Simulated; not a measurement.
# Sensitivity of the G0W0 gap of Rb2CdSe2O6 (R-3m)

Aim: change settings of a G0W0 run on Rb2CdSe2O6 (R-3m) and see what moves.

Method: G0W0 on PBE, plane waves, norm-conserving pseudopotentials.

### Step 1. Set-up

Symmetry: R-3m, No. 166, trigonal system. The conventional cell has a = 5.750 Å, b = 5.750 Å, c = 19.669 Å, α = 90.00°, β = 90.00°, γ = 120.00°. Nearest to Rb lie 9 O at 2.94 to 3.09 Å. Nearest to Cd lie 6 O at 2.34 Å. Nearest to Se lie 3 O at 1.72 Å. Nearest to O lie 1 Se at 1.72 Å and 1 Cd at 2.34 Å and 3 Rb at 2.94 to 3.09 Å. Farther neighbours and most contacts between anions are not listed.

Geometry: measured cell, ions relaxed with PBE. The runs that relaxed it are not among those shown.

### Step 2. The base run: 2×2×2 mesh, 426 empty bands, screening to 100 eV, norm-conserving files

Now the one-shot GW correction: screening in the RPA, then the self-energy of the levels asked for. This step takes norm-conserving files.

input.yaml reads:

```yaml
crystal:
  lattice:
    - [2.87515, 1.6599686265, 6.5561666667]
    - [-2.87515, 1.6599686265, 6.5561666667]
    - [0.0, -3.3199372529, 6.5561666667]
  atoms:
    - { symbol: Rb, position: [0.8022665693, 0.8022665693, 0.8022665693] }
    - { symbol: Rb, position: [0.1977334307, 0.1977334307, 0.1977334307] }
    - { symbol: Cd, position: [0.0, 0.0, 0.0] }
    - { symbol: Se, position: [0.6258540386, 0.6258540386, 0.6258540386] }
    - { symbol: Se, position: [0.3741459614, 0.3741459614, 0.3741459614] }
    - { symbol: O, position: [0.7448088786, 0.27651698, 0.7448088786] }
    - { symbol: O, position: [0.7448088786, 0.7448088786, 0.27651698] }
    - { symbol: O, position: [0.27651698, 0.7448088786, 0.7448088786] }
    - { symbol: O, position: [0.2551911214, 0.72348302, 0.2551911214] }
    - { symbol: O, position: [0.72348302, 0.2551911214, 0.2551911214] }
    - { symbol: O, position: [0.2551911214, 0.2551911214, 0.72348302] }
kpoints:
  mp_grid: { grid: [2, 2, 2] }
hamiltonian:
  xc: pbe
  pseudopotentials: { kind: nc }
scf:
  occupations: { method: fixed }
gw:
  n_empty_bands: 426
  ecut_chi: 100
  qp_bands: [v3, c3]
  qp_kpoints: band_edges
  screening: { model: contour_deformation }
```

Run with:

```bash
dft run input.yaml --threads 2 --pin off --max-ram 92160MiB --backend cuda --events-out ev --progress --plain --runs-dir out --devices 1 --max-vram 13GiB
```

Numbers of over 12 decimals in the logs are rounded to 6 here.

What it wrote:

```text
GPUs: using 1 of 1 available (devices: 1).
Engine: dft, x86_64-unknown-linux-gnu
Pseudopotentials: kind: nc
Pseudopotential: Rb, nc, valence charge 9, recommended cutoff 630 eV (normal), Rb.nc.paw
Pseudopotential: Cd, nc, valence charge 20, recommended cutoff 1071 eV (normal), Cd.nc.paw
Pseudopotential: Se, nc, valence charge 16, recommended cutoff 1170.089609 eV (normal), Se.nc.paw
Pseudopotential: O, nc, valence charge 6, recommended cutoff 1240 eV (normal), O.nc.paw
Functional definition: PBE
  parameter kappa = 0.804
  parameter beta = 0.066725
  exchange = pbe_x(kappa = kappa, mu = beta*pi^2/3)
  correlation = pbe_c(beta = beta)
device memory: the entry about to start is reckoned to put 4.3 GiB on a device that reports 27.7 GiB free (of which the cap on the GPU budget leaves the run 13.0 GiB)
GPU FFT provider: cuFFT
GPU libraries: cuBLAS 13.8.2, cuFFT 12.4.0, cuSOLVER 12.3.4
Crystal: 11 atoms, lattice volume = 187.742 Å³
Basis set: ecut = 1240 eV, 18619 PW (Γ)
Bands: 64, of which v1, the nominal top of the filled ones, is band 53 counted from 1 (52 counted from 0)
Symmetry: 12 space group operations
Space group: R-3m (ITA 166), of the structure as read, at distance tolerance 5.7e-5 Å
k-points: 4 of 8
Non-local potential: Rb, projectors of the file, l = 0: 2, l = 1: 2, l = 2: 2, l = 3: 1
Non-local potential: Cd, projectors of the file, l = 0: 2, l = 1: 2, l = 2: 2, l = 3: 1
Non-local potential: Se, projectors of the file, l = 0: 2, l = 1: 2, l = 2: 2
Non-local potential: O, projectors of the file, l = 0: 2, l = 1: 2, l = 2: 1
Initial density: superposition of atomic densities (chi_scale 0.1, normalization cell, long waves kept (reshape's long-wave potential 0.06 eV rms))
Initial wavefunctions: pseudopotential atomic-orbital guess
GPU buffer pool allocated for 729000 grid points (all kernels)
GPU transforms: local potential and band sums: pruned to the plane-wave sphere, on 90×90×90
Functional: x = pbe(κ = 0.804, μ = 0.219515), c = pbe(β = 0.066725)
SCF iter   1: F=—  HF=-15628.798790 eV  |F-HF|=—  |Δ(HF+E_count)|=         —  Δρ=9.04e-2  dr2=2.69e1  ethr=3.10e-3  ⟨swp⟩=7.2  Hψ=1131  notcnv=0  defer=29
preconditioner: auto → Resta (q_TF=auto, 2.480 Å⁻¹)  ε∞=3.8  [insulator: Δε(μ)=2.702 eV  Ē_g=13.982 eV  n_scr=46 (ndim 8)  ℏωp=23.3 eV  f_vac=0.022  ε∞_Penn≈3.8]
SCF iter   2: F=—  HF=-15620.632391 eV  |F-HF|=—  |Δ(HF+E_count)|=    8.17e0  Δρ=3.72e-2  dr2=4.79e0  ethr=3.10e-3  ⟨swp⟩=4.5  Hψ=665  notcnv=0  defer=34
SCF iter   3: F=—  HF=-15618.941005 eV  |F-HF|=—  |Δ(HF+E_count)|=    1.69e0  Δρ=1.17e-2  dr2=3.47e-1  ethr=3.10e-3  ⟨swp⟩=4.2  Hψ=509  notcnv=0  defer=35
SCF iter   4: F=—  HF=-15618.862155 eV  |F-HF|=—  |Δ(HF+E_count)|=   7.89e-2  Δρ=7.25e-3  dr2=9.90e-2  ethr=3.27e-4  ⟨swp⟩=3.2  Hψ=459  notcnv=0  defer=34
[...]
NSCF: frozen V_eff on 1 k-points
device memory: the entry about to start is reckoned to put 1.7 GiB on a device that reports 37.5 GiB free (of which the cap on the GPU budget leaves the run 13.0 GiB)
NSCF: frozen V_eff on 1 k-points
SCF converged after 10 iterations
Free energy (F): -15618.844833 eV
Harris-Foulkes:  -15618.844833 eV  (|F-HF|=4.42e-9)
Internal energy: -15618.844833 eV  (E = F + TS)
E sigma→0 (E₀):  -15618.844833 eV
Fermi energy:    5.879425 eV
--- Per-component energies (eV) ---
  E_band       = -1502.184038
  E_kinetic    = 8222.212749
  E_local      = -15316.867390  (includes V_loc(G=0)·N_el)
  E_nonlocal   = -2895.163584
  E_hartree    = 5527.725926
  E_xc         = -3128.771295
  E_vxc        = -2567.806816  (∫ρ·V_xc dr)
  E_ewald      = -8027.981240
  E_smearing   = -0.000000  (= −TS)
  E_closure    = 0.000000  (closes the sum)
  Σ components = -15618.844833   (vs F -15618.844833, Δ=0.00e0)
--- Band table (eV) ---
  k-point 0: bands = [... 49 lower, 5.6270, 5.7159, 5.7159, 5.7807, 9.7911, 10.5860, 10.5860, 11.2488, ... 7 higher]
  k-point 1: bands = [... 49 lower, 5.4273, 5.5709, 5.7430, 5.8794, 10.4678, 10.6064, 11.3673, 12.1703, ... 7 higher]
  k-point 2: bands = [... 49 lower, 5.4218, 5.7032, 5.7895, 5.8468, 10.4080, 10.7613, 11.3565, 12.1213, ... 7 higher]
  k-point 3: bands = [... 49 lower, 5.6267, 5.6593, 5.7378, 5.7470, 10.0634, 10.6223, 10.6653, 10.6653, ... 7 higher]
--- G₀W₀: contour deformation, 6 samples at zero and on the imaginary axis and 1 off it, 8 q-points, 426 empty bands' worth ---
  eigenvalues of the whole cell's RPA ε∞ on this k-mesh (on a slab, of 1 + 4πα/V) = 2.6787, 3.5390, 3.5390; static W/v taken at q = 0 is 0.301071
  bands read: the sum over 479 bands ends inside a degenerate multiplet in 1 slot, whose members it reads at an even weight; the widest, k=3: bands 479 to 480 (counted from 1) at 1/2 each
  gw.qp_kpoints: band_edges: 4 of 4 stored k-points solved, in 1 pass; an edge of the gap read off the rows below is read off those points alone
    ik  band        ε_KS         Σx   Σc(E_QP)       V_xc       Z   E_QP_lin       E_QP  E_QP is
     0    51      5.7159   -27.8224     4.5244   -22.4731  0.7573     4.8808     4.8911  root
     0    52      5.7159   -27.8224     4.5244   -22.4731  0.7573     4.8808     4.8911  root
     0    53      5.7807   -26.4175     4.9476   -20.6264  0.7438     4.9252     4.9372  root
     0    54      9.7911    -9.8667    -4.0761   -14.9485  0.8279    10.8062    10.7967  root
     0    55     10.5860   -10.9390    -3.2825   -15.4360  0.8058    11.8157    11.8005  root
     0    56     10.5860   -10.9390    -3.2825   -15.4360  0.8058    11.8157    11.8005  root
     1    51      5.5709   -23.0939     3.4702   -18.6635  0.7683     4.5971     4.6107  root
     1    52      5.7430   -27.6774     4.5854   -22.2784  0.7555     4.9192     4.9293  root
[...]
3    53      5.7470   -26.3461     4.9498   -20.5448  0.7437     4.8833     4.8956  root
     3    54     10.0634   -10.7460    -4.1756   -16.0920  0.8213    11.2476    11.2339  root
     3    55     10.6223   -10.2865    -3.8075   -15.2624  0.8220    11.8044    11.7907  root
     3    56     10.6653   -10.9340    -3.3647   -15.5360  0.8045    11.9189    11.9026  root
```

It took 24 s on 1 × NVIDIA H100 80GB HBM3 (shared by 6 runs) with 2 threads of AMD EPYC 7R13 (Zen 3), shared host; peak memory 2.2 GiB; 17 s of CPU time.

Numbers from this step:

```yaml
bands_summed: 479
rpa_eps_infinity_on_this_mesh_eigenvalues: 2.679, 3.539, 3.539
plane_waves_in_the_screening_matrix: 419
q_points_in_the_mesh: 8
g0w0_gap_on_the_mesh: 5.792 eV
k_of_the_valence_top: 0, 0, -0.5
k_of_the_conduction_bottom: 0, 0, 0
starting_gap_on_the_mesh: 3.912 eV
z_at_the_valence_top: 0.7645
z_at_the_conduction_bottom: 0.8279
least_direct_g0w0_gap_on_the_computed_points: 5.860 eV
```

The gap on the mesh goes from 3.91 eV to 5.79 eV, a correction of +1.88 eV. Between the two edge states, bare exchange in place of the xc potential would open the gap by 9.65 eV, and correlation takes back 7.77 eV.

### Step 3. Variant: norm-conserving files, smooth pair densities

input.yaml: that of step 2 with these lines changed.

```diff
@@ -25,4 +25,4 @@
 gw:
-  n_empty_bands: 426
-  ecut_chi: 100
+  n_empty_bands: 305
+  ecut_chi: 80
   qp_bands: [v3, c3]
@@ -30 +30,2 @@
   screening: { model: contour_deformation }
+  pair_densities: pseudo
```

What it wrote:

```text
GPUs: using 1 of 1 available (devices: 1).
[...]
GPU FFT provider: cuFFT
GPU libraries: cuBLAS 13.8.2, cuFFT 12.4.0, cuSOLVER 12.3.4
Crystal: 11 atoms, lattice volume = 187.742 Å³
Basis set: ecut = 1240 eV, 18619 PW (Γ)
Bands: 64, of which v1, the nominal top of the filled ones, is band 53 counted from 1 (52 counted from 0)
Symmetry: 12 space group operations
[...]
k-points: 4 of 8
[...]
GPU buffer pool allocated for 729000 grid points (all kernels)
[...]
SCF iter   1: F=—  HF=-15628.798790 eV  |F-HF|=—  |Δ(HF+E_count)|=         —  Δρ=9.04e-2  dr2=2.69e1  ethr=3.10e-3  ⟨swp⟩=7.2  Hψ=1131  notcnv=0  defer=29
[...]
SCF iter  10: F=-15618.844833 eV  HF=-15618.844833 eV  |F-HF|=4.42e-9  |Δ(HF+E_count)|=   3.69e-7  Δρ=3.70e-6  dr2=2.40e-8  ethr=9.43e-11  ⟨swp⟩=18.8  Hψ=1435  notcnv=0
SCF 1 converged in 10 iterations: F = -15618.844833 eV  dr2 = 2.40e-8
[...]
NSCF: frozen V_eff on 4 k-points
[...]
G₀W₀ screening: q 1/4
[... further progress lines ...]
[...]
SCF converged after 10 iterations
Free energy (F): -15618.844833 eV
[...]
Internal energy: -15618.844833 eV  (E = F + TS)
E sigma→0 (E₀):  -15618.844833 eV
Fermi energy:    5.879425 eV
[...]
--- Band table (eV) ---
  k-point 0: bands = [... 49 lower, 5.6270, 5.7159, 5.7159, 5.7807, 9.7911, 10.5860, 10.5860, 11.2488, ... 7 higher]
  k-point 1: bands = [... 49 lower, 5.4273, 5.5709, 5.7430, 5.8794, 10.4678, 10.6064, 11.3673, 12.1703, ... 7 higher]
  k-point 2: bands = [... 49 lower, 5.4218, 5.7032, 5.7895, 5.8468, 10.4080, 10.7613, 11.3565, 12.1213, ... 7 higher]
  k-point 3: bands = [... 49 lower, 5.6267, 5.6593, 5.7378, 5.7470, 10.0634, 10.6223, 10.6653, 10.6653, ... 7 higher]
[...]
0    51      5.7159   -26.3501     4.5917   -21.0992  0.7602     5.0503     5.0568  root
     0    52      5.7159   -26.3501     4.5917   -21.0992  0.7602     5.0503     5.0568  root
     0    53      5.7807   -25.6900     5.0249   -19.9778  0.7464     5.0856     5.0934  root
     0    54      9.7911    -8.7538    -3.8830   -13.3856  0.8295    10.5449    10.5397  root
     0    55     10.5860   -10.1385    -3.0969   -14.3995  0.8084    11.7641    11.7501  root
     0    56     10.5860   -10.1385    -3.0969   -14.3995  0.8084    11.7641    11.7501  root
     1    51      5.5709   -22.3178     3.6595   -17.6895  0.7709     4.5883     4.6021  root
     1    52      5.7430   -26.3203     4.6588   -21.0100  0.7584     5.0851     5.0915  root
[...]
3    53      5.7470   -25.6235     5.0262   -19.9006  0.7463     5.0423     5.0504  root
     3    54     10.0634    -9.6028    -3.9631   -14.4748  0.8232    10.9804    10.9723  root
     3    55     10.6223    -9.3238    -3.6332   -13.8316  0.8238    11.5043    11.4969  root
     3    56     10.6653   -10.1697    -3.1634   -14.5004  0.8072    11.8469    11.8326  root
```

Run time: 15 s. Hardware: 1 × NVIDIA H100 80GB HBM3 (shared by 6 runs) with 2 threads; peak memory 1.9 GiB.

The G0W0 gap on the mesh is 5.390 eV.

Against the base:

```
              setting  base  variant
          empty bands   426      305
screening cutoff (eV)   100       80
       pair densities     -   pseudo
```

| quantity | variant | base |
| --- | --- | --- |
| starting gap on the mesh | 3.912 | 3.912 |
| G0W0 gap on the mesh | 5.390 | 5.792 |
| least direct G0W0 gap on the computed points | 5.446 | 5.860 |
| Z at the valence top | 0.759 | 0.764 |
| Z at the conduction bottom | 0.830 | 0.828 |

### Step 4. What came out

```
base                                         : 5.79 eV, 24 s
norm-conserving files, smooth pair densities : 5.39 eV, 15 s
```

**Reading.** Norm-conserving files, smooth pair densities: the gap moves by −0.40 eV. The variant differs from the base in empty bands, screening cutoff and pair densities together, so the change can't be laid to one of them. All runs here use a coarse mesh and modest cutoffs; they test settings and are not final values. The 2×2×2 mesh is coarse for this cell (its supercell is 15 Å along the shortest edge). The RPA ε∞ on it, from the PBE start, is 2.68 and 3.54; such meshes misread the long-range screening, most where the gap is narrow. A d shell, filled or nearly so, lies near the gap. One-shot GW converges very slowly in bands there, not always from below, and on a semilocal start the gap tends to come out low; starts rich in exact exchange can overshoot instead. The many-body steps are scalar-relativistic: spin-orbit coupling is not in them.

[Paths, hosts, dates, memory and timing lines, banners, echoed tables and standing remarks are left out of the program output.]

[Logs are printed without paths, hosts, clocks, repeated set-up lines and the standing remarks that a program may print on its own settings, such as how far it seeks lower states.]

[Runs of the session that timed out or met a known fault of the program may be left out.]

[Cells called generated may have been cut or substituted from an entry of the Crystallography Open Database or the Materials Project.]

[Hosts, paths, dates, database ids (printed as entryN), source tags and the programs' standing remarks are cut or masked in the printed files.]
